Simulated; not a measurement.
# Elastic response of P3_121 (COD entry) BeF2, displaced supercell (162 atoms)

How stiff is P3_121 (COD entry) BeF2, displaced supercell (162 atoms), and how do its levels respond to strain?

Calculated with an electronic-structure code; Kohn-Sham DFT, PBE, PAW (set soft_2), plane waves.

### 1. Set-up

The cell holds 162 atoms: 54 Be and 108 F. Its edges and angles: a = 14.205 Å, b = 14.205 Å, c = 10.474 Å, α = 90.0°, β = 90.0°, γ = 120.0°. It derives from BeF2 (P3_121, COD entry), repeated 3×3×2. P3_121 (COD entry) BeF2 (cell 4.688, 4.688, 5.185, 90, 90, 120), 3 x 3 x 2 conventional cells, isotropic strain +1 %; every coordinate displaced by a Gaussian of 0.07 Å.

What the set-up can't give: The Brillouin zone is sampled at Γ only.

### 2. Single point at the start

The forces at the start show how far the geometry lies from a minimum of this functional.

input.yaml reads:

```yaml
crystal:
  lattice:
    - [14.20464, 0.0, 0.0]
    - [-7.10232, 12.30158, 0.0]
    - [0.0, 0.0, 10.4737]
  atoms:
    - { symbol: Be, position: [0.15329, 0.98792, 0.16728] }
    - { symbol: Be, position: [0.00048, 0.15605, 0.32513] }
    - { symbol: Be, position: [0.1766, 0.17236, 0.5109] }
    - { symbol: F, position: [0.13269, 0.10285, 0.11378] }
    - { symbol: F, position: [0.23875, 0.04513, 0.26971] }
    - { symbol: F, position: [0.28862, 0.19786, 0.44138] }
    - { symbol: F, position: [0.09421, 0.1436, 0.40825] }
    - { symbol: F, position: [0.04728, 0.24393, 0.23719] }
    - { symbol: F, position: [0.19215, 0.28178, 0.05668] }
    - { symbol: Be, position: [0.15327, 0.99417, 0.65925] }
    - { symbol: Be, position: [0.98616, 0.14394, 0.83606] }
    - { symbol: Be, position: [0.17507, 0.16931, 0.00131] }
    - { symbol: F, position: [0.13631, 0.09902, 0.60898] }
    - { symbol: F, position: [0.23829, 0.04201, 0.78288] }
    - { symbol: F, position: [0.28444, 0.1944, 0.94504] }
    - { symbol: F, position: [0.08336, 0.14023, 0.90392] }
    - { symbol: F, position: [0.04457, 0.24446, 0.71866] }
    - { symbol: F, position: [0.17987, 0.2765, 0.56198] }
    - { symbol: Be, position: [0.15858, 0.32775, 0.16532] }
    - { symbol: Be, position: [0.99237, 0.48421, 0.34311] }
    - { symbol: Be, position: [0.18104, 0.51723, 0.49361] }
    - { symbol: F, position: [0.12599, 0.41217, 0.10487] }
    - { symbol: F, position: [0.24537, 0.37983, 0.27024] }
    - { symbol: F, position: [0.29074, 0.52802, 0.4314] }
    - { symbol: F, position: [0.0919, 0.47741, 0.38842] }
    - { symbol: F, position: [0.0496, 0.57309, 0.24145] }
    - { symbol: F, position: [0.19516, 0.62252, 0.06503] }
    - { symbol: Be, position: [0.16012, 0.32306, 0.66615] }
    - { symbol: Be, position: [0.00016, 0.49189, 0.81887] }
    - { symbol: Be, position: [0.16247, 0.50732, 0.99802] }
    - { symbol: F, position: [0.13516, 0.41205, 0.60895] }
    - { symbol: F, position: [0.24985, 0.39381, 0.76563] }
    [... 124 atom lines left out ...]
    - { symbol: F, position: [0.8035, 0.75729, 0.6097] }
    - { symbol: F, position: [0.90657, 0.71152, 0.77519] }
    - { symbol: F, position: [0.94334, 0.86124, 0.9407] }
    - { symbol: F, position: [0.76056, 0.81102, 0.89554] }
    - { symbol: F, position: [0.7123, 0.90872, 0.72931] }
    - { symbol: F, position: [0.86288, 0.94498, 0.55719] }
kpoints:
  mp_grid: { grid: [1, 1, 1] }
hamiltonian:
  xc: pbe
scf:
  occupations: { method: fixed }
output:
  forces: true
```

Run with:

```console
> dft run input.yaml --threads 4 --pin off --max-ram 8192MiB --backend cpu --events-out ev --progress --plain --runs-dir out
```

Numbers of over 12 decimals in the logs are rounded to 6 here.

What it wrote:

```text
Engine: dft, x86_64-unknown-linux-gnu
Pseudopotentials: kind: paw
Pseudopotential: Be, paw, valence charge 2, recommended cutoff 420 eV (normal), Be.paw
Pseudopotential: F, paw, valence charge 7, recommended cutoff 420 eV (normal), F.paw
[... 5 lines on functional and potentials left out ...]
Crystal: 162 atoms, lattice volume = 1830.169 Å³
Basis set: ecut = 420 eV, 35921 PW (Γ), exchange–correlation on 192×192×144 points (8 copies of the dense FFT grid, shifted against one another)
Bands: 594, of which v1, the nominal top of the filled ones, is band 432 counted from 1 (431 counted from 0)
Symmetry: 1 space group operations
Space group: P1 (ITA 1), of the structure as read, at distance tolerance 1.2e-4 Å
k-points: 1
[... 5 lines on functional and potentials left out ...]
Initial density: superposition of atomic densities (neutral atoms: chi_scale 0, normalization atom), corrected by the library's trained network
Initial wavefunctions: pseudopotential atomic-orbital guess
Functional: x = pbe(κ = 0.804, μ = 0.219515), c = pbe(β = 0.066725)
SCF iter   1: F=—  HF=-92521.451106 eV  |F-HF|=—  |Δ(HF+E_count)|=         —  Δρ=1.36e-3  dr2=5.33e-2  ethr=1.77e-3  ⟨swp⟩=5.0  Hψ=1897  notcnv=0  defer=157
preconditioner: auto → Resta (q_TF=auto, 2.407 Å⁻¹)  ε∞=2.5  [insulator: Δε(μ)=7.457 eV  Ē_g=20.818 eV  n_scr=428 (ndim 8)  ℏωp=25.5 eV  f_vac=0.217  ε∞_Penn≈2.5]
SCF iter   2: F=—  HF=-92521.411285 eV  |F-HF|=—  |Δ(HF+E_count)|=   3.98e-2  Δρ=7.07e-4  dr2=1.71e-2  ethr=6.17e-6  ⟨swp⟩=2.0  Hψ=928  notcnv=0  defer=160
SCF iter   3: F=—  HF=-92521.400248 eV  |F-HF|=—  |Δ(HF+E_count)|=   1.10e-2  Δρ=5.19e-4  dr2=4.05e-3  ethr=1.98e-6  ⟨swp⟩=3.0  Hψ=862  notcnv=0  defer=134
automatic band count: iteration 3 solves 568 bands in place of 594: the levels show a gap, and the empty bands left out lie too high to hold charge; the band table lists the bands solved (type scf.n_extra_bands for more)
SCF iter   4: F=—  HF=-92521.399045 eV  |F-HF|=—  |Δ(HF+E_count)|=   1.20e-3  Δρ=1.10e-4  dr2=2.51e-4  ethr=4.69e-7  ⟨swp⟩=2.0  Hψ=860  notcnv=0  defer=134
SCF iter   5: F=—  HF=-92521.398972 eV  |F-HF|=—  |Δ(HF+E_count)|=   7.30e-5  Δρ=6.12e-5  dr2=3.94e-5  ethr=2.91e-8  ⟨swp⟩=2.0  Hψ=872  notcnv=0  defer=130
SCF iter   6: F=—  HF=-92521.402981 eV  |F-HF|=—  |Δ(HF+E_count)|=   4.01e-3  Δρ=1.81e-5  dr2=3.72e-6  ethr=4.56e-9  ⟨swp⟩=2.0  Hψ=1000  notcnv=0  defer=129
SCF iter   7: F=—  HF=-92521.402981 eV  |F-HF|=—  |Δ(HF+E_count)|=   1.85e-8  Δρ=4.17e-6  dr2=2.67e-7  ethr=4.31e-10  ⟨swp⟩=2.0  Hψ=872  notcnv=0  defer=129
SCF iter   8: F=-92521.402982 eV  HF=-92521.402982 eV  |F-HF|=5.11e-8  |Δ(HF+E_count)|=   2.43e-7  Δρ=2.68e-6  dr2=7.45e-8  ethr=1.16e-11  ⟨swp⟩=4.0  Hψ=1437  notcnv=0
SCF 1 converged in 8 iterations: F = -92521.402982 eV  dr2 = 7.45e-8
  greatest PAW one-centre occupation: 0.934 electrons in one spin orbital (limit 2), on the F atom at site 98 (counted from 0), in its partial waves of l = 0
SCF converged after 8 iterations
Free energy (F): -92521.402982 eV
Harris-Foulkes:  -92521.402982 eV  (|F-HF|=5.11e-8)
Internal energy: -92521.402982 eV  (E = F + TS)
E sigma→0 (E₀):  -92521.402982 eV
Fermi energy:    -0.775879 eV
--- Per-component energies (eV) ---
  E_band       = -7022.973674
  E_kinetic    = 23566.771575
  E_local      = -75958.463214  (includes V_loc(G=0)·N_el)
  E_nonlocal   = 8220.357495
  E_hartree    = 28296.077569
  E_xc         = -9669.546713
  E_vxc        = -12144.268250  (∫ρ·V_xc dr)
  E_paw        = -24948.164135  (= ΣΔE_a)
  E_vpaw       = -7299.765714  (= ΣTr[D̂ρ^β])
  E_aug_tail   = 0.226114  (compensation charges beyond the density's cutoff)
  E_ewald      = -42028.661672
  E_smearing   = -0.000000  (= −TS)
  E_closure    = -0.000000  (closes the sum)
  Σ components = -92521.402982   (vs F -92521.402982, Δ=0.00e0)
--- Forces (eV/Å), atoms counted from 1 ---
  atom   1  Be    -0.37424584     2.95929619     0.60967445
  atom   2  Be     0.25734661    -1.15130293     2.76612721
  atom   3  Be     0.39789229     2.68181336    -3.04356661
  atom   4  F      0.95102792    -2.63228057     1.50452231
  atom   5  F      0.89781611     1.22561446     0.83133398
  atom   6  F     -0.31899521    -0.32053176     0.59918148
  atom   7  F     -1.29813460    -0.93861207    -2.16202487
  atom   8  F      0.41312156     1.20357250    -1.82458418
  atom   9  F      0.24887965     0.44790087    -0.21490889
  atom  10  Be     0.30498654     1.76045046     0.98140155
  atom  11  Be     0.86805427     2.77553648     0.34286303
  atom  12  Be    -0.62031257     1.56195585    -0.27541218
  atom  13  F      1.21395494    -4.06783363     3.56191757
  atom  14  F      0.16481047     0.45927914    -0.48415137
[...]
atom 161  F     -0.23138265    -0.06318953     0.01917258
  atom 162  F     -1.15275561     2.29984590     1.62599279
  max |Σ_I F_I| component: 1.23e-4 eV/Å
```

Run time: 14 s. Hardware: 4 threads of Intel Xeon Platinum 8488C (Sapphire Rapids), shared host; peak memory 2.6 GiB; 52 s of CPU time.

In the SCF lines HF is the Harris–Foulkes energy and dr2 the Hartree energy of the density residual, in eV; the loop may stop once dr2 is under the threshold and the program's other checks hold. Hψ counts applications of the Hamiltonian.

The r.m.s. force at the start is 1.7 eV/Å.

### 3. Cell and atoms relaxed

Cell and atoms are freed together, to release stress as well as forces.

input.yaml reads:

```yaml
crystal:
  lattice:
    - [14.20464, 0.0, 0.0]
    - [-7.10232, 12.30158, 0.0]
    - [0.0, 0.0, 10.4737]
  atoms:
    [... the 162 atom lines of step 2 ...]
kpoints:
  mp_grid: { grid: [1, 1, 1] }
hamiltonian:
  xc: pbe
scf:
  occupations: { method: fixed }
output:
  forces: true
relax:
  f_tol: 0.05
  max_steps: 150
  cell: {}
```

What it wrote:

```text
[...]
Crystal: 162 atoms, lattice volume = 1830.169 Å³
Basis set: ecut = 420 eV, 35921 PW (Γ), exchange–correlation on 192×192×144 points (8 copies of the dense FFT grid, shifted against one another)
Bands: 594, of which v1, the nominal top of the filled ones, is band 432 counted from 1 (431 counted from 0)
Symmetry: 1 space group operations
[...]
k-points: 1
[...]
SCF iter   1: F=—  HF=-92521.451106 eV  |F-HF|=—  |Δ(HF+E_count)|=         —  Δρ=1.36e-3  dr2=5.33e-2  ethr=1.77e-3  ⟨swp⟩=5.0  Hψ=1897  notcnv=0  defer=157
[...]
SCF iter   8: F=-92521.402982 eV  HF=-92521.402982 eV  |F-HF|=5.11e-8  |Δ(HF+E_count)|=   2.43e-7  Δρ=2.68e-6  dr2=7.46e-8  ethr=1.16e-11  ⟨swp⟩=4.0  Hψ=1437  notcnv=0
SCF 1 converged in 8 iterations: F = -92521.402982 eV  dr2 = 7.46e-8
[...]
relax step   1: F+E_penalty+E_count = -92521.40298152 eV  Δ(F+E_penalty+E_count) = +0.000e0 eV  max|allowed force component| = 7.698e0 eV/Å  Δτ_max = 0.0000 Å  P = +6.329 GPa  Ω = 1830.169 Å³  (8 SCF iters, dr2 threshold 1.00e-7 eV, accepted)
[...]
relax step   2: F+E_penalty+E_count = -92532.79660437 eV  Δ(F+E_penalty+E_count) = -1.139e1 eV  max|allowed force component| = 3.537e0 eV/Å  Δτ_max = 0.1303 Å  P = +2.185 GPa  Ω = 1878.087 Å³  energy of the carried Pulay correction = -1.894e-1 eV  (7 SCF iters, dr2 threshold 1.62e-5 eV, accepted)
[...]
relax step   3: F+E_penalty+E_count = -92539.90688860 eV  Δ(F+E_penalty+E_count) = -7.110e0 eV  max|allowed force component| = 6.920e-2 eV/Å  Δτ_max = 0.1885 Å  P = -0.061 GPa  Ω = 1901.201 Å³  energy of the carried Pulay correction = -2.790e-1 eV  (7 SCF iters, dr2 threshold 1.62e-5 eV, accepted)
[...]
relax step   4: F+E_penalty+E_count = -92539.94200499 eV  Δ(F+E_penalty+E_count) = -3.512e-2 eV  max|allowed force component| = 5.020e-3 eV/Å  Δτ_max = 0.0527 Å  P = +0.023 GPa  Ω = 1896.471 Å³  energy of the carried Pulay correction = -2.608e-1 eV  (7 SCF iters, dr2 threshold 2.99e-7 eV, accepted)
relax step   5: F+E_penalty+E_count = -92540.26316991 eV  Δ(F+E_penalty+E_count) = -3.212e-1 eV  max|allowed force component| = 5.560e-3 eV/Å  Δτ_max = 0.0000 Å  P = +0.425 GPa  Ω = 1896.471 Å³  stress off target by 4.70e-1 GPa  SCF on the basis re-selected at this cell (its energy is not comparable with the rows above)  (6 SCF iters)
[...]
relax step   6: F+E_penalty+E_count = -92540.22996531 eV  Δ(F+E_penalty+E_count) = +3.320e-2 eV  max|allowed force component| = 4.592e-3 eV/Å  Δτ_max = 0.0254 Å  P = +0.216 GPa  Ω = 1911.803 Å³  energy of the carried Pulay correction = -6.586e-2 eV  (6 SCF iters, dr2 threshold 5.53e-7 eV, accepted)
[...]
relax step   7: F+E_penalty+E_count = -92540.15173559 eV  Δ(F+E_penalty+E_count) = +7.823e-2 eV  max|allowed force component| = 1.604e-2 eV/Å  Δτ_max = 0.0304 Å  P = -0.042 GPa  Ω = 1932.105 Å³  energy of the carried Pulay correction = -1.596e-1 eV  (6 SCF iters, dr2 threshold 1.42e-7 eV, accepted)
[...]
relax step   8: F+E_penalty+E_count = -92540.31103256 eV  Δ(F+E_penalty+E_count) = -1.593e-1 eV  max|allowed force component| = 1.599e-2 eV/Å  Δτ_max = 0.0000 Å  P = +0.025 GPa  Ω = 1932.105 Å³  stress off target by 4.12e-2 GPa  SCF on the basis re-selected at this cell (its energy is not comparable with the rows above)  (6 SCF iters)
[...]
SCF converged after 6 iterations
Free energy (F): -92540.311033 eV
[...]
Internal energy: -92540.311033 eV  (E = F + TS)
E sigma→0 (E₀):  -92540.311033 eV
Fermi energy:    -2.012610 eV
[...]
Σ components = -92540.311033   (vs F -92540.311033, Δ=0.00e0)
--- Forces (eV/Å), atoms counted from 1 ---
  atom   1  Be    -0.00217282     0.00090205    -0.00415946
  atom   2  Be    -0.00045637     0.00063356     0.00105875
  atom   3  Be    -0.00184414    -0.00231549     0.00569131
  atom   4  F      0.00079893     0.00117948    -0.00381889
[...]
atom 162  F     -0.00177296     0.00374317     0.00641461
  max |Σ_I F_I| component: 7.05e-7 eV/Å
--- Stress (GPa, compression-positive) ---
        0.040328      -0.001122       0.000432
       -0.001122       0.039693      -0.000373
        0.000432      -0.000332      -0.005010
  P = ⅓ Tr σ = 0.0250 GPa (0.250 kbar)
--- Relaxed structure (6 steps of the walk, 6 accepted, 2 SCFs on fresh bases) ---
  F+E_penalty+E_count = -92540.31103256 eV   max|allowed force component| = 1.599e-2 eV/Å   (the final SCF, on the basis selected at the relaxed cell)
  cell:  # Å, volume = 1932.1053 Å³
    - [14.513680, 0.000137972, 8.765191537284888e-5]
    - [-7.256720, 12.569700, -0.000451907]
    - [6.462957639479827e-5, -0.000347444, 10.590731]
  atoms:
    - { symbol: Be, position: [0.157876, 0.999387, 0.166783] }
    - { symbol: Be, position: [-0.000731857, 0.157985, 0.333446] }
    - { symbol: Be, position: [0.174048, 0.174178, 0.500067] }
    - { symbol: F, position: [0.138417, 0.085297, 0.102953] }
[...]
- { symbol: F, position: [0.860066, 0.946149, 0.563979] }
```

Wall time 1.8 min (4 threads); peak memory 2.8 GiB; 6.9 min of CPU time.

The relaxation converged after 6 steps, with a largest force component of 0.016 eV/Å.

(Part 1 of 3 ends here.)

[Logs are printed without paths, hosts, clocks, repeated set-up lines and the standing remarks that a program may print on its own settings, such as how far it seeks lower states.]

[Hosts, paths, dates, database ids (printed as entryN), source tags and the programs' standing remarks are cut or masked in the printed files.]
